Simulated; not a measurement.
# CaSi2 (R-3m): phonon-mediated transition temperature

What Tc do the phonons of CaSi2 (R-3m) give, and how does it depend on μ*? The cell shown first is a relaxed one, from steps not shown here.

Main program and level: unnamed code; DFT PBEsol, scalar-relativistic, plane waves, PAW; PAW set soft_1.

**1. The cell after earlier relaxation steps**

It takes space group R-3m (No. 166, trigonal). Conventional cell: a = 3.812 Å, b = 3.812 Å, c = 15.645 Å, α = 90.00°, β = 90.00°, γ = 120.00°. Nearest to Ca lie 8 Si at 3.06 to 3.09 Å. Si has 3 Si at 2.40 Å and 4 Ca at 3.06 to 3.09 Å nearest. Farther neighbours are not listed.

**2. Resistivity: q 3×3×3, k 6×6×6, scattering 12×12×12**

The run that gives the couplings also evaluates McMillan's and Allen and Dynes's formulas and, where asked, the Eliashberg equations, over a range of μ*.

input.yaml reads:

```yaml
crystal:
  lattice:
    - [1.9058531655, 1.1003448381, 5.2150875793]
    - [-1.9058531655, 1.1003448381, 5.2150875793]
    - [0.0, -2.2006896763, 5.2150875793]
  atoms:
    - { symbol: Ca, position: [0.0, 0.0, 0.0] }
    - { symbol: Si, position: [0.8024174731, 0.8024174731, 0.8024174731] }
    - { symbol: Si, position: [0.1975825269, 0.1975825269, 0.1975825269] }
kpoints:
  mp_grid: { grid: [6, 6, 6] }
hamiltonian:
  xc: pbesol
  pseudopotentials: { kind: paw, paw: { folder: soft_1 }, xc_functional: pbe }
scf:
  occupations: { method: methfessel_paxton, width: 0.2 }
output:
  eigenvalues: true
phonons:
  method: dfpt
  qmesh: [3, 3, 3]
  temperatures: { t_max: 1000, t_step: 50 }
  qpath:
    path:
      - [[0.0, 0.0, 0.0], [0.5, 0.5, 0.5], [0.80365475, 0.19634525, 0.5]]
      - [[0.5, -0.19634525, 0.19634525], [0.5, 0.0, 0.0], [0.0, 0.0, 0.0], [0.34817262, -0.34817262, 0.0]]
      - [[0.65182738, 0.0, 0.34817262], [0.5, 0.0, 0.5], [0.0, 0.0, 0.0]]
    npoints: 10
  electrical_resistivity:
    mesh: [12, 12, 12]
    temperatures: [20.0, 50.0, 77.0, 100.0, 150.0, 200.0, 300.0, 400.0, 600.0, 800.0]
  superconductivity: { mesh: [12, 12, 12] }
```

Launch:

```
$ dft run input.yaml --threads 4 --pin off --max-ram 12288MiB --backend cpu --events-out ev --progress --plain --runs-dir out
```

Numbers of over 12 decimals in the logs are rounded to 6 here.

What it wrote:

```text
Warning: phonons: the dynamical matrix that this run interpolates holds no multipole term above the dipole-dipole one, and a site of this crystal is no centre of inversion, so its interpolated transverse optical and acoustic branches and sound speeds can stay off near Gamma, and the density of states and the thermodynamics with them. What a run solves at a wave vector of phonons.qpoints, Gamma apart, where the deck admits one, is free of this, and under fd what a larger phonons.supercell samples
Engine: dft, x86_64-unknown-linux-gnu
Pseudopotentials: kind: paw
Pseudopotential: Ca, paw, valence charge 10, recommended cutoff 420 eV (normal), soft_1/Ca.paw
Pseudopotential: Si, paw, valence charge 4, recommended cutoff 420 eV (normal), soft_1/Si.paw
Functional definition: PBEsol
  exchange = pbesol_x
  correlation = pbesol_c
Crystal: 3 atoms, lattice volume = 65.619 Å³
Basis set: ecut = 420 eV, 1271 PW (Γ), exchange–correlation on 80×80×80 points (8 copies of the dense FFT grid, shifted against one another)
Bands: 13, of which v1, the nominal top of the filled ones, is band 9 counted from 1 (8 counted from 0)
Symmetry: 12 space group operations
k-points: 32 of 216
Non-local potential: Ca, projectors of the file, l = 0: 3, l = 1: 2, l = 2: 2
Non-local potential: Si, projectors of the file, l = 0: 2, l = 1: 2, l = 2: 1
PAW form: soft (Blöchl's): semilocal exchange-correlation on the pseudo side does not see the compensation charge
PAW frozen core: Ca, regenerated for the run's functional, and the local potential with it (the file was generated under x = pbe(κ = 0.804, μ = 0.219515), c = pbe(β = 0.066725))
PAW frozen core: Si, regenerated for the run's functional, and the local potential with it (the file was generated under x = pbe(κ = 0.804, μ = 0.219515), c = pbe(β = 0.066725))
PAW one-centre angular grid: Ca, 110 points (default); XC on 64 Gauss nodes
PAW one-centre angular grid: Si, 110 points (default); XC on 64 Gauss nodes
Initial density: superposition of atomic densities (chi_scale 0.1, normalization cell, long waves kept (reshape's long-wave potential 0.01 eV rms))
Initial wavefunctions: pseudopotential atomic-orbital guess
Functional: x = pbesol(κ = 0.804, μ = 0.123457), c = pbesol(β = 0.046)
SCF iter   1: F=—  HF=-3038.345692 eV  |F-HF|=—  |Δ(HF+E_count)|=         —  Δρ=3.39e-2  dr2=1.19e0  ethr=3.10e-3  ⟨swp⟩=6.9  Hψ=2983  notcnv=0
preconditioner: auto → none  [insulator: Δε(μ)=0.151 eV  Ē_g=6.483 eV  σ=0.200 eV  W_gap=0.56  n_scr=14 (ndim 8)  ℏωp=14.5 eV  f_vac=0.000  D(μ)=1.10/eV (n_scr^D=2)  ε∞_Penn≈6.0]
SCF iter   2: F=—  HF=-3038.009479 eV  |F-HF|=—  |Δ(HF+E_count)|=   3.36e-1  S|Δr|=    0.00e0  Δρ=1.61e-2  dr2=2.44e-1  ethr=3.10e-3  ⟨swp⟩=3.0  Hψ=1134  notcnv=0
SCF iter   3: F=—  HF=-3037.955984 eV  |F-HF|=—  |Δ(HF+E_count)|=   5.35e-2  S|Δr|=    0.00e0  Δρ=6.98e-3  dr2=3.63e-2  ethr=1.36e-3  ⟨swp⟩=2.4  Hψ=720  notcnv=0
SCF iter   4: F=—  HF=-3037.948344 eV  |F-HF|=—  |Δ(HF+E_count)|=   7.64e-3  S|Δr|=    0.00e0  Δρ=1.74e-3  dr2=1.63e-3  ethr=2.02e-4  ⟨swp⟩=1.2  Hψ=666  notcnv=0
SCF iter   5: F=—  HF=-3037.948249 eV  |F-HF|=—  |Δ(HF+E_count)|=   9.47e-5  S|Δr|=    0.00e0  Δρ=2.67e-4  dr2=3.18e-5  ethr=9.03e-6  ⟨swp⟩=2.8  Hψ=602  notcnv=0
SCF iter   6: F=—  HF=-3037.948261 eV  |F-HF|=—  |Δ(HF+E_count)|=   1.19e-5  S|Δr|=    0.00e0  Δρ=2.89e-5  dr2=3.61e-7  ethr=1.77e-7  ⟨swp⟩=2.4  Hψ=580  notcnv=0
SCF iter   7: F=—  HF=-3037.948263 eV  |F-HF|=—  |Δ(HF+E_count)|=   1.93e-6  S|Δr|=    0.00e0  Δρ=4.99e-6  dr2=1.16e-8  ethr=2.01e-9  ⟨swp⟩=2.8  Hψ=697  notcnv=0
SCF iter   8: F=—  HF=-3037.948263 eV  |F-HF|=—  |Δ(HF+E_count)|=   1.78e-9  S|Δr|=    0.00e0  Δρ=6.77e-7  dr2=1.78e-10  ethr=6.42e-11  ⟨swp⟩=2.1  Hψ=543  notcnv=0
SCF iter   9: F=-3037.948263 eV  HF=-3037.948263 eV  |F-HF|=0.00e0  |Δ(HF+E_count)|=  1.09e-10  S|Δr|=    0.00e0  Δρ=1.31e-7  dr2=7.60e-12  ethr=1.00e-12  ⟨swp⟩=7.0  Hψ=2208  notcnv=0
SCF 1 converged in 9 iterations: F = -3037.948263 eV  dr2 = 7.60e-12
  greatest PAW one-centre occupation: 0.995 electrons in one spin orbital (limit 2), on the Ca atom at site 0 (counted from 0), in its partial waves of l = 0
Initial density: read from a saved state, or passed on in memory by an earlier SCF of this step, an earlier step, the calling program or the single point that the run made first
iter 1 solved again at ethr=5.09e-7 eV; its pass at ethr=3.10e-3 eV (dr2=9.17e-5 eV) is discarded
[...]
eigensolver tolerance schedule: the retry pair's looser diagonalisation over-reported the residual by 537190.64 of it (diagonalisation noise at an unbounded share of the residual, at the tolerance the schedule requests for it); recorded, not acted on — ethr = c·dr2/N_el stays at c = 1.0e-1
preconditioner: auto → Kerker (q_TF=auto, 2.199 Å⁻¹)  [metal: Δε(μ)=0.088 eV  Ē_g=6.910 eV  σ=0.200 eV  W_gap=0.36  n_scr=14 (ndim 8)  ℏωp=14.5 eV  f_vac=0.000  D(μ)=1.27/eV (n_scr^D=2)]
[...]
SCF iter   4: F=-3037.948263 eV  HF=-3037.948263 eV  |F-HF|=1.36e-12  |Δ(HF+E_count)|=  1.18e-11  S|Δr|=    0.00e0  Δρ=3.10e-8  dr2=1.10e-12  ethr=1.00e-12  ⟨swp⟩=1.2  Hψ=970  notcnv=0
SCF 2 converged in 4 iterations: F = -3037.948263 eV  dr2 = 1.10e-12
phonons: the bands overlap, so this run is a metal and interpolates without the dipole-dipole term. If the crystal is really an insulator or semiconductor, its LO-TO splitting is missing
NSCF: frozen V_eff on 32 k-points
NSCF: frozen V_eff on 68 k-points
DFPT response loops at q = (0, 0, 0) (fractional): preconditioner auto → Kerker (q_TF=auto, 2.199 Å⁻¹) (partly filled bands, converged f_vac=0.000); β = 1.00, the filter's whole step (`scf.mixing.beta` (0.50) is not read by the response loops under this deck's `scf.mixing.preconditioner`; to damp them name `kerker` or `kerker_dos`, under which they read `scf.mixing.beta`, and type it under 1.00, their step now; both keys bind the ground state too); Broyden in place of MSR1
NSCF: frozen V_eff on 252 k-points
DFPT response loops at q = (0, 0, 0.333333) (fractional): mixed as the last ones told, above
NSCF: frozen V_eff on 432 k-points
DFPT response loops at q = (0, 0.333333, 0.333333) (fractional): mixed as the last ones told, above
NSCF: frozen V_eff on 432 k-points
DFPT response loops at q = (0, 0.333333, -0.333333) (fractional): mixed as the last ones told, above
NSCF: frozen V_eff on 252 k-points
DFPT response loops at q = (0.333333, 0.333333, 0.333333) (fractional): mixed as the last ones told, above
NSCF: frozen V_eff on 252 k-points
DFPT response loops at q = (0.333333, 0.333333, -0.333333) (fractional): mixed as the last ones told, above
[...]
20.00     1.1752e-2              no     1.4824e-2     1.4824e-2     5.6060e-3       2.8233e-2         1.9613e-2
     50.00     7.6232e-1              no     9.3347e-1     9.3347e-1     4.2002e-1        1.1467e0         8.0570e-1
     77.00      3.0895e0              no      3.6544e0      3.6544e0      1.9597e0        4.1301e0          3.1103e0
    100.00      6.0288e0              no      7.0177e0      7.0177e0      4.0509e0        7.5537e0          5.9633e0
    150.00      1.3693e1              no      1.5689e1      1.5688e1      9.7020e0        1.5903e1          1.3351e1
    200.00      2.1635e1              no      2.4652e1      2.4652e1      1.5602e1        2.4306e1          2.1013e1
    300.00      3.6391e1              no      4.1348e1      4.1348e1      2.6477e1        4.0167e1          3.5278e1
    400.00      4.9655e1              no      5.6476e1      5.6476e1      3.6015e1        5.5014e1          4.8092e1
    600.00      7.3477e1              no      8.4138e1      8.4138e1      5.2153e1        8.3213e1          7.1006e1
    800.00      9.5264e1              no      1.1001e2      1.1001e2      6.5772e1        1.1035e2          9.1814e1
  mean free path at 20 K (of a tensor a third of its trace): 74664 nm by what each carries, 40117 by the Fermi surface alone
  mean free path at 50 K (of a tensor a third of its trace): 833 nm by what each carries, 587 by the Fermi surface alone
  Hall coefficient in a weak field at 50 K (a third of the trace): 7.455e-11 m³/C (as a tensor it moves by 24.3 % between the two finest meshes); by each state's relaxation time: -3.074e-11 m³/C; by a constant relaxation time: 2.952e-10 m³/C
  mean free path at 77 K (of a tensor a third of its trace): 185 nm by what each carries, 139 by the Fermi surface alone
  Hall coefficient in a weak field at 77 K (a third of the trace): -5.378e-10 m³/C (as a tensor it moves by 10.9 % between the two finest meshes); by each state's relaxation time: -6.064e-10 m³/C; by a constant relaxation time: 2.985e-10 m³/C
  mean free path at 100 K (of a tensor a third of its trace): 91.1 nm by what each carries, 70.3 by the Fermi surface alone
  Hall coefficient in a weak field at 100 K (a third of the trace): -7.004e-10 m³/C (as a tensor it moves by 16.5 % between the two finest meshes); by each state's relaxation time: -7.640e-10 m³/C; by a constant relaxation time: 3.006e-10 m³/C
  mean free path at 150 K (of a tensor a third of its trace): 38.2 nm by what each carries, 30.6 by the Fermi surface alone
  Hall coefficient in a weak field at 150 K (a third of the trace): -7.887e-10 m³/C (as a tensor it moves by 25.5 % between the two finest meshes); by each state's relaxation time: -8.392e-10 m³/C; by a constant relaxation time: 3.049e-10 m³/C
  mean free path at 200 K (of a tensor a third of its trace): 23.6 nm by what each carries, 19.3 by the Fermi surface alone
  Hall coefficient in a weak field at 200 K (a third of the trace): -7.784e-10 m³/C (as a tensor it moves by 29.8 % between the two finest meshes); by each state's relaxation time: -8.171e-10 m³/C; by a constant relaxation time: 3.101e-10 m³/C
  mean free path at 300 K (of a tensor a third of its trace): 14.1 nm by what each carries, 11.5 by the Fermi surface alone
  Hall coefficient in a weak field at 300 K (a third of the trace): -6.990e-10 m³/C (as a tensor it moves by 33.1 % between the two finest meshes); by each state's relaxation time: -7.236e-10 m³/C; by a constant relaxation time: 3.232e-10 m³/C
  mean free path at 400 K (of a tensor a third of its trace): 10.6 nm by what each carries, 8.42 by the Fermi surface alone
  Hall coefficient in a weak field at 400 K (a third of the trace): -5.807e-10 m³/C (as a tensor it moves by 35.1 % between the two finest meshes); by each state's relaxation time: -5.949e-10 m³/C; by a constant relaxation time: 3.386e-10 m³/C
  mean free path at 600 K (of a tensor a third of its trace): 7.66 nm by what each carries, 5.71 by the Fermi surface alone
  Hall coefficient in a weak field at 600 K (a third of the trace): -2.687e-10 m³/C (as a tensor it moves by 36.4 % between the two finest meshes); by each state's relaxation time: -2.601e-10 m³/C; by a constant relaxation time: 3.703e-10 m³/C
  mean free path at 800 K (of a tensor a third of its trace): 6.21 nm by what each carries, 4.43 by the Fermi surface alone
  Hall coefficient in a weak field at 800 K (a third of the trace): 5.455e-11 m³/C (as a tensor it moves by 30.6 % between the two finest meshes); by each state's relaxation time: 8.564e-11 m³/C; by a constant relaxation time: 3.958e-10 m³/C
  the resistivity times a path that all electrons share, by the Fermi surface of the deck's mesh alone (a third of the trace): 4.122e-15 Ω·m²
  not converged in the mesh (λ; λ_tr; the resistivity at 20 K by 53.95 %; the resistivity at 50 K by 8.39 %; the resistivity at 77 K by 14.56 %; the resistivity at 100 K by 14.58 %; the resistivity at 150 K by 12.44 %; the resistivity at 200 K by 11.90 %; the resistivity at 300 K by 10.32 %; the resistivity at 400 K by 10.57 %; the resistivity at 600 K by 9.18 %; the resistivity at 800 K by 10.29 %): between neighbou [...]
  vibrations of 27 cells: unjudged by the run; compare a larger repeat
  the changes of the potential over all sites missed a rigid shift's by 0.00 % (the site terms' by 0.03 %)
  at the force constants' own smearing the fine mesh and the k-points of their solves give squared frequencies that differ by 5.4 % of the larger at the most, at (0, 0, 0)
--- Superconductivity: potentials and phonons of a 3×3×3 supercell ---
           mesh         λ    ħω_log (meV)  μ* declared at (meV)
       12×12×12    0.1767          26.076               31.588
          6×6×6    0.1365          26.574               31.262
          3×3×3    0.1285          26.692               31.897
  λ by the species' shares of the modes' patterns: Ca 0.0572, Si 0.1195
  with the Fermi level up to 52.6 meV (the hardest mode) off, states and modes as they are: density of states 0.2762 to 0.7165 /eV of one spin and cell, λ 0.1294 to 0.2284
  transition temperature on the deck's mesh (K), isotropic and anisotropic, restricted to the Fermi surface (FSR) and over the full bandwidth (FBW), and the last with the density of states resolved in a narrower window:
        μ*   McMillan   Allen–Dynes      iso. FSR      iso. FBW    aniso. FSR    aniso. FBW  narrow window
      0.08      0.000         0.000    none_found    none_found    none_found    none_found     none_found
      0.10      0.000         0.000    none_found    none_found    none_found    none_found     none_found
      0.12      0.000         0.000    none_found    none_found    none_found    none_found     none_found
      0.13      0.000         0.000    none_found    none_found    none_found    none_found     none_found
      0.14      0.000         0.000    none_found    none_found    none_found    none_found     none_found
      0.16          -             -    none_found    none_found    none_found    none_found     none_found
      0.20          -             -    none_found    none_found    none_found    none_found     none_found
  none_found: no transition down to 0.1 K
  isotope coefficients −∂ln Tc/∂ln M under μ* = 0.13, the force constants as they are, of the isotropic transitions restricted to the Fermi surface and over the full bandwidth: Ca - and -, Si - and -
  not converged in the mesh (λ): between neighbouring meshes, the two finest first, λ moves by 22.77 % and 5.81 % and the anisotropic transition temperature over the full bandwidth at μ* = 0.13 by nothing (neither mesh has one) and nothing (neither mesh has one); converged means that the two finest part by at most 2.00 % and 5.00 %
  vibrations of 27 cells: unjudged by the run; compare a larger repeat
  the changes of the potential over all sites missed a rigid shift's by 0.00 % (the site terms' by 0.03 %)
  at the force constants' own smearing the fine mesh and the k-points of their solves give squared frequencies that differ by 5.4 % of the larger at the most, at (0, 0, 0)
[key lines of the parts left out:]
SCF converged after 9 iterations
Free energy (F): -3037.948263 eV
Fermi energy:    7.499041 eV
```

Wall time 7.9 min (4 threads of Intel Xeon Platinum 8488C (Sapphire Rapids), shared host); peak memory 4.9 GiB; 31 min of CPU time.

In the SCF lines HF is the Harris–Foulkes energy and dr2 the Hartree energy of the density residual, in eV; the loop may stop once dr2 is under the threshold and the program's other checks hold. Hψ counts applications of the Hamiltonian.

This step gave:

```
volume per atom                                                                : 21.87 Å³/atom
metallic on mesh                                                               : yes
gap on the k-mesh                                                              : 0 eV
zero point energy                                                              : 0.1353 eV/cell
share of imaginary modes in the plain interpolation between solved wavevectors : 0
highest frequency, solved or plainly interpolated                              : 425.9 cm⁻¹
Debye temperature (second moment)                                              : 491 K
resistivity at 300 K                                                           : 36.39 μΩ cm, mean of the axes
coupling constant λ                                                            : 0.1767
density of states at the Fermi level                                           : 0.515 states/eV a spin and cell
log mean phonon energy ħω_log                                                  : 26.08 meV
transport coupling constant λ_tr                                               : 0.2296, 0.2296, 0.2563 (xx, yy, zz)
Drude plasma energy                                                            : 2.209, 2.209, 2.97 eV (xx, yy, zz)
resistivity times mean free path                                               : 45.18, 45.18, 33.3 × 10⁻¹⁶ Ω m² (xx, yy, zz)
second-moment phonon energy ħω₂                                                : 31.59 meV
```

An empty cell: under 1 mK by a formula, or no transition down to the floor of the Eliashberg search. Transition temperatures:

```tsv
μ*	McMillan Tc (K)	Allen–Dynes Tc (K)
0.08	-	-
0.1	-	-
0.12	-	-
0.13	-	-
0.14	-	-
0.16	-	-
0.2	-	-
```

(Part 1 of 2 ends here.)

[Logs are printed without paths, hosts, clocks, repeated set-up lines and the standing remarks that a program may print on its own settings, such as how far it seeks lower states.]

[Hosts, paths, dates, database ids (printed as entryN), source tags and the programs' standing remarks are cut or masked in the printed files.]
